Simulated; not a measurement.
**The (001) face of hcp Be (8-atom slab): surface electronic structure**

How far below the vacuum do the levels of the (001) face of hcp Be (8-atom slab) lie, and where along the normal do they sit?

Calculated with an electronic-structure code; DFT, PBEsol, plane-wave PAW, scalar-relativistic; PAW set soft_1.

## (1) Set-up

The structure is hexagonal, space group P6_3/mmc (No. 194). The conventional cell has a = 2.285 Å, b = 2.285 Å, c = 3.584 Å, α = 90.00°, β = 90.00°, γ = 120.00°. Nearest to Be lie 12 Be at 2.23 to 2.29 Å.

Coordinates:

```cif
data_structure
_symmetry_space_group_name_H-M 'P6_3/mmc'
_symmetry_Int_Tables_number 194
_cell_length_a 2.2853
_cell_length_b 2.2853
_cell_length_c 3.5842
_cell_angle_alpha 90.000
_cell_angle_beta 90.000
_cell_angle_gamma 120.000
_cell_volume 16.21
loop_
_atom_site_label
_atom_site_type_symbol
_atom_site_symmetry_multiplicity
_atom_site_Wyckoff_symbol
_atom_site_fract_x
_atom_site_fract_y
_atom_site_fract_z
_atom_site_occupancy
Be1 Be 2 c 0.66667 0.33333 0.75000 1
```

## (2) The crystal that the slab is cut from

The crystal itself, as given and without relaxation, is the reference for what the surface changes.

The input, input.yaml:

```yaml
crystal:
  lattice:
    - [2.2853, 0.0, 0.0]
    - [-1.14265, 1.9791278553, 0.0]
    - [0.0, 0.0, 3.5842]
  atoms:
    - { symbol: Be, position: [0.6666666667, 0.3333333333, 0.75] }
    - { symbol: Be, position: [0.3333333333, 0.6666666667, 0.25] }
kpoints:
  mp_grid: { grid: [12, 12, 6] }
scf:
  occupations: { method: fermi_dirac, width: 0.05 }
  n_extra_bands: 4
hamiltonian:
  xc: pbesol
  pseudopotentials: { kind: paw, paw: { folder: soft_1 }, xc_functional: pbe }
output:
  forces: true
  stress: true
```

The run is started by

```console
$ dft run input.yaml --threads 4 --pin off --max-ram 14336MiB --backend cpu --events-out ev --progress --plain --runs-dir out
```

Numbers of over 12 decimals in the logs are rounded to 6 here.

The log of the run:

```text
scf.n_extra_bands = 4 over 2 filled bands (N_el = 4.0): the run solves 6 bands
Engine: dft, x86_64-unknown-linux-gnu
Pseudopotentials: kind: paw
Pseudopotential: Be, paw, valence charge 2, recommended cutoff 420 eV (normal), soft_1/Be.paw
Functional definition: PBEsol
  exchange = pbesol_x
  correlation = pbesol_c
Crystal: 2 atoms, lattice volume = 16.211 Å³
Basis set: ecut = 420 eV, 311 PW (Γ), exchange–correlation on 32×32×48 points (8 copies of the dense FFT grid, shifted against one another)
Bands: 6, of which v1, the nominal top of the filled ones, is band 2 counted from 1 (1 counted from 0)
Symmetry: 24 space group operations
Space group: P63/mmc (ITA 194), of the structure as read, at distance tolerance 2.5e-5 Å
k-points: 76 of 864
Non-local potential: Be, projectors of the file, l = 0: 2, l = 1: 2, l = 2: 1
PAW form: soft (Blöchl's): semilocal exchange-correlation on the pseudo side does not see the compensation charge
PAW frozen core: Be, regenerated for the run's functional, and the local potential with it (the file was generated under x = pbe(κ = 0.804, μ = 0.219515), c = pbe(β = 0.066725))
PAW one-centre angular grid: Be, 110 points (default); XC on 64 Gauss nodes
Initial density: superposition of atomic densities (chi_scale 0.1, normalization cell)
Initial wavefunctions: pseudopotential atomic-orbital guess
Functional: x = pbesol(κ = 0.804, μ = 0.123457), c = pbesol(β = 0.046)
SCF iter   1: F=—  HF=-180.714564 eV  |F-HF|=—  |Δ(HF+E_count)|=         —  Δρ=1.38e-2  dr2=2.27e-2  ethr=3.10e-3  ⟨swp⟩=4.5  Hψ=3919  notcnv=0
preconditioner: auto → none  [metal: Δε(μ)=0.072 eV  Ē_g=12.656 eV  σ=0.050 eV  W_gap=0.35  n_scr=2 (ndim 8)  ℏωp=18.4 eV  f_vac=0.000  D(μ)=0.22/eV (n_scr^D=0)  sad-step TF]
SCF iter   2: F=—  HF=-180.701460 eV  |F-HF|=—  |Δ(HF+E_count)|=   1.31e-2  Δρ=8.34e-3  dr2=8.56e-3  ethr=5.67e-4  ⟨swp⟩=1.0  Hψ=1064  notcnv=0
SCF iter   3: F=—  HF=-180.697592 eV  |F-HF|=—  |Δ(HF+E_count)|=   3.87e-3  Δρ=4.28e-4  dr2=2.54e-5  ethr=2.14e-4  ⟨swp⟩=1.0  Hψ=456  notcnv=0
SCF iter   4: F=—  HF=-180.697624 eV  |F-HF|=—  |Δ(HF+E_count)|=   3.12e-5  Δρ=2.87e-5  dr2=8.98e-8  ethr=2.50e-9  ⟨swp⟩=3.0  Hψ=1459  notcnv=0
SCF iter   5: F=-180.697624 eV  HF=-180.697624 eV  |F-HF|=1.53e-9  |Δ(HF+E_count)|=   3.76e-8  Δρ=5.66e-6  dr2=3.43e-9  ethr=2.25e-9  ⟨swp⟩=2.0  Hψ=1295  notcnv=0
SCF 1 converged in 5 iterations: F = -180.697624 eV  dr2 = 3.43e-9
  greatest PAW one-centre occupation: 0.351 electrons in one spin orbital (limit 2), on the Be atom at site 1 (counted from 0), in its partial waves of l = 0
SCF converged after 5 iterations
Free energy (F): -180.697624 eV
Harris-Foulkes:  -180.697624 eV  (|F-HF|=1.53e-9)
Internal energy: -180.696174 eV  (E = F + TS)
E sigma→0 (E₀):  -180.696899 eV
Entropy (-TS):   -0.001449 eV (-0.725 meV/atom)
Fermi energy:    8.290673 eV
--- Per-component energies (eV) ---
  E_band       = 11.535688
  E_kinetic    = 42.064783
  E_local      = 6.131923  (includes V_loc(G=0)·N_el)
  E_nonlocal   = 7.431505
  E_hartree    = 0.075100
  E_xc         = -40.388812
  E_vxc        = -41.317591  (∫ρ·V_xc dr)
  E_paw        = -113.234533  (= ΣΔE_a)
  E_vpaw       = -2.925156  (= ΣTr[D̂ρ^β])
  E_aug_tail   = -0.000001  (compensation charges beyond the density's cutoff)
  E_ewald      = -82.795202
  E_core_change = 0.019063  (= ΣΔE_core)
  E_smearing   = -0.001449  (= −TS)
  E_closure    = 0.000000  (closes the sum)
  Σ components = -180.697624   (vs F -180.697624, Δ=0.00e0)
--- Forces (eV/Å), atoms counted from 1 ---
  atom   1  Be    -0.00000000     0.00000000     0.00000000
  atom   2  Be    -0.00000000    -0.00000000     0.00000000
  max |Σ_I F_I| component: 2.22e-16 eV/Å
--- Stress (GPa, compression-positive) ---
       -4.384986       0.000000       0.000000
        0.000000      -4.384986       0.000000
        0.000000       0.000000      -3.281744
  P = ⅓ Tr σ = -4.0172 GPa (-40.172 kbar)
```

Run time: 1.4 s. Hardware: 4 threads of Intel Xeon at 2.50GHz (Skylake/Cascade Lake), shared host; peak memory 0.27 GiB; 1.6 s of CPU time.

This step gave:

| Property | Result |
| --- | --- |
| free energy | -180.6976 eV |
| energy at zero smearing | -180.6969 eV |
| smearing term TS | 0.001449 eV |
| Fermi energy | 8.291 eV |
| symmetry operations | 24 |
| pressure | -4.017 GPa |

At this lattice the functional leaves a pressure of -4.0 GPa, which narrows the bands against the functional's own equilibrium.

The run ends at a pressure of -4.02 GPa.

## (3) Relaxation

System of this step: Be. The cell holds 8 atoms: 8 Be. Cell: a = 2.285 Å, b = 2.285 Å, c = 26.545 Å, α = 90.0°, β = 90.0°, γ = 120.0°. It derives from Be. How the cell was made: stoichiometric; both faces alike. Regions: L1, 1 atom (1 Be); L2, 1 atom (1 Be); L3, 1 atom (1 Be); mid, 2 atoms (2 Be); rest, 3 atoms (3 Be). Vacuum lies along c.

Levels and vacuum steps follow bond lengths, so the atoms are relaxed first. 2 atoms are held to stand for the bulk.

The input, input.yaml:

```yaml
crystal:
  lattice:
    - [2.2853, 0.0, 0.0]
    - [-1.14265, 1.9791278553, 0.0]
    - [0.0, 0.0, 26.5447]
  atoms:
    - { symbol: Be, position: [0.333333333, 0.666666667, 0.736293874] }
    - { symbol: Be, position: [0.666666667, 0.333333333, 0.668781339] }
    - { symbol: Be, position: [0.333333333, 0.666666667, 0.601268803] }
    - { symbol: Be, position: [0.666666667, 0.333333333, 0.533756268] }
    - { symbol: Be, position: [0.333333333, 0.666666667, 0.466243732] }
    - { symbol: Be, position: [0.666666667, 0.333333333, 0.398731197] }
    - { symbol: Be, position: [0.333333333, 0.666666667, 0.331218661] }
    - { symbol: Be, position: [0.666666667, 0.333333333, 0.263706126] }
kpoints:
  mp_grid: { grid: [18, 18, 1] }
scf:
  occupations: { method: fermi_dirac, width: 0.05 }
  n_extra_bands: 8
hamiltonian:
  xc: pbesol
  pseudopotentials: { kind: paw, paw: { folder: soft_1 }, xc_functional: pbe }
output:
  forces: true
  write_potential: true
  volumetric_format: []
relax:
  f_tol: 0.03
  max_steps: 45
  constraints: [{ sites: [3, 4] }]
```

The log of the run:

```text
[...]
Crystal: 8 atoms, lattice volume = 120.059 Å³
Basis set: ecut = 420 eV, 2333 PW (Γ), exchange–correlation on 32×32×360 points (8 copies of the dense FFT grid, shifted against one another)
Bands: 16, of which v1, the nominal top of the filled ones, is band 8 counted from 1 (7 counted from 0)
Symmetry: 12 space group operations
[...]
k-points: 37 of 324
[...]
SCF iter   1: F=—  HF=-722.364137 eV  |F-HF|=—  |Δ(HF+E_count)|=         —  Δρ=1.77e-2  dr2=4.21e0  ethr=3.10e-3  ⟨swp⟩=11.9  Hψ=6476  notcnv=0  defer=8
[...]
SCF iter   6: F=-721.674990 eV  HF=-721.675004 eV  |F-HF|=1.32e-5  |Δ(HF+E_count)|=   1.36e-5  Δρ=6.37e-5  dr2=1.96e-5  ethr=1.41e-7  ⟨swp⟩=11.7  Hψ=4670  notcnv=0
SCF 1 converged in 6 iterations: F = -721.674990 eV  dr2 = 1.96e-5
[...]
relax step   1: F+E_penalty+E_count = -721.67499032 eV  Δ(F+E_penalty+E_count) = +0.000e0 eV  max|allowed force component| = 9.252e-2 eV/Å  Δτ_max = 0.0000 Å  (6 SCF iters, dr2 threshold 2.25e-5 eV, accepted)
[...]
iter 1 solved again at ethr=2.11e-5 eV; its pass at ethr=3.10e-3 eV (dr2=3.38e-3 eV) is discarded
[...]
SCF iter   5: F=-721.676261 eV  HF=-721.676261 eV  |F-HF|=3.73e-8  |Δ(HF+E_count)|=   3.95e-8  Δρ=3.44e-6  dr2=9.30e-8  ethr=6.25e-10  ⟨swp⟩=10.1  Hψ=3937  notcnv=0
SCF 2 converged in 5 iterations: F = -721.676261 eV  dr2 = 9.30e-8
[...]
relax step   2: F+E_penalty+E_count = -721.67626143 eV  Δ(F+E_penalty+E_count) = -1.271e-3 eV  max|allowed force component| = 4.089e-2 eV/Å  Δτ_max = 0.0071 Å  (5 SCF iters, accepted)
SCF iter   1: F=—  HF=-721.677136 eV  |F-HF|=—  |Δ(HF+E_count)|=         —  Δρ=5.96e-4  dr2=2.69e-3  ethr=2.03e-4  ⟨swp⟩=2.9  Hψ=1729  notcnv=0  defer=67
[...]
SCF iter   6: F=-721.676651 eV  HF=-721.676651 eV  |F-HF|=1.16e-8  |Δ(HF+E_count)|=   3.37e-8  Δρ=1.47e-6  dr2=1.79e-8  ethr=6.25e-10  ⟨swp⟩=9.4  Hψ=3194  notcnv=0
SCF 3 converged in 6 iterations: F = -721.676651 eV  dr2 = 1.79e-8
relax step   3: F+E_penalty+E_count = -721.67665095 eV  Δ(F+E_penalty+E_count) = -3.895e-4 eV  max|allowed force component| = 2.045e-3 eV/Å  Δτ_max = 0.0075 Å  (6 SCF iters, accepted)
NSCF: frozen V_eff on 37 k-points
the band table was solved once a step of the walk had ended and its energy, with any forces and stress, was formed, with the checks that follow a solve (6058 applications of the Hamiltonian). They found nothing against the state; the energy, forces and stress were not computed again (output.eigenvalues in the input reference)
WARN: The input density's exchange-correlation potential varies sharply where the density is thin. Do not read a vacuum level from v_tot or v_xc, or from such a field of the output density. On a cell that repeats whose density bears no net charge and no dipole along the vacuum's axis use v_es (v_loc + v_h of the components); under efield.dipole_correction with no amplitude use v_es + v_field, which holds any external [...]
SCF converged after 6 iterations
Free energy (F): -721.676651 eV
[...]
Internal energy: -721.663002 eV  (E = F + TS)
E sigma→0 (E₀):  -721.669826 eV
Entropy (-TS):   -0.013649 eV (-1.706 meV/atom)
Fermi energy:    1.559614 eV
[...]
--- Forces (eV/Å), atoms counted from 1 ---
  atom   1  Be     0.00000000    -0.00000000     0.00067815
  atom   2  Be     0.00000000     0.00000000    -0.00204526
  atom   3  Be    -0.00000000    -0.00000000     0.00157824
  atom   4  Be    -0.00000000     0.00000000    -0.02641482
  atom   5  Be    -0.00000000    -0.00000000     0.02641482
  atom   6  Be    -0.00000000     0.00000000    -0.00157824
  atom   7  Be    -0.00000000    -0.00000000     0.00204526
  atom   8  Be     0.00000000     0.00000000    -0.00067815
  max |Σ_I F_I| component: 1.11e-16 eV/Å
--- Band table (eV; the first three rows and the last of 37) ---
  k-point 0: bands = [... 4 lower, -6.0460, -4.7867, -3.4662, -1.0387, -0.8418, 3.9552, 5.5916, 6.5203, ... 4 higher]
  k-point 1: bands = [... 4 lower, -5.9554, -4.6934, -3.3659, -0.9414, -0.7368, 3.9964, 5.6607, 6.6201, ... 4 higher]
  k-point 2: bands = [... 4 lower, -5.6845, -4.4149, -3.0665, -0.6522, -0.4225, 4.1154, 5.8568, 6.9145, ... 4 higher]
  k-point 36: bands = [... 4 lower, 0.7910, 0.7910, 1.0696, 1.1153, 1.1153, 2.1181, 2.4280, 2.4280, ... 4 higher]
--- Relaxed structure (3 steps of the walk, 3 accepted, 0 SCFs on fresh bases) ---
  F+E_penalty+E_count = -721.67665095 eV   max|allowed force component| = 2.045e-3 eV/Å
  atoms:
    - { symbol: Be, position: [0.333333, 0.666667, 0.736698] }
    - { symbol: Be, position: [0.666667, 0.333333, 0.668389] }
    - { symbol: Be, position: [0.333333, 0.666667, 0.601079] }
    - { symbol: Be, position: [0.666667, 0.333333, 0.533756268] }
    - { symbol: Be, position: [0.333333, 0.666667, 0.466244] }
    - { symbol: Be, position: [0.666667, 0.333333, 0.398921] }
    - { symbol: Be, position: [0.333333, 0.666667, 0.331611] }
    - { symbol: Be, position: [0.666667, 0.333333, 0.263302] }
```

Run time: 12 s. Hardware: 4 threads; peak memory 0.44 GiB; 29 s of CPU time.

Relaxation path:

```tsv
step	energy less that of the first step (eV)	largest force component (eV/Å)
1	0.0000	0.0925
2	-0.0013	0.0409
3	-0.0017	0.0020
```

The run keeps the 12 symmetry operations that it works with, so distortions that break them were not tested.

The atoms that moved most (Å):

```tsv
atom	dx	dy	dz	length
Be1	0.000	0.000	0.011	0.011
Be8	0.000	0.000	-0.011	0.011
Be2	0.000	0.000	-0.010	0.010
Be7	0.000	0.000	0.010	0.010
Be3	0.000	0.000	-0.005	0.005
Be6	0.000	0.000	0.005	0.005
```

This step gave:

| Quantity | Value |
| --- | --- |
| free energy | -721.6767 eV |
| energy at zero smearing | -721.6698 eV |
| smearing term TS | 0.01365 eV |
| Fermi energy | 1.560 eV |
| symmetry operations | 12 |
| work function, upper face | 5.426 eV |
| work function, lower face | 5.426 eV |

The relaxation ends 0.2 meV an atom lower, with a largest force component of 0.0020 eV/Å on the free atoms.

[end of part 1 of 3]

[Logs are printed without paths, hosts, clocks, repeated set-up lines and the standing remarks that a program may print on its own settings, such as how far it seeks lower states.]

[Hosts, paths, dates, database ids (printed as entryN), source tags and the programs' standing remarks are cut or masked in the printed files.]

[Maps of the electrostatic potential energy from the program leave out the sawtooth potential of an applied field or a dipole correction, so their vacuum need not be flat; work functions include it.]
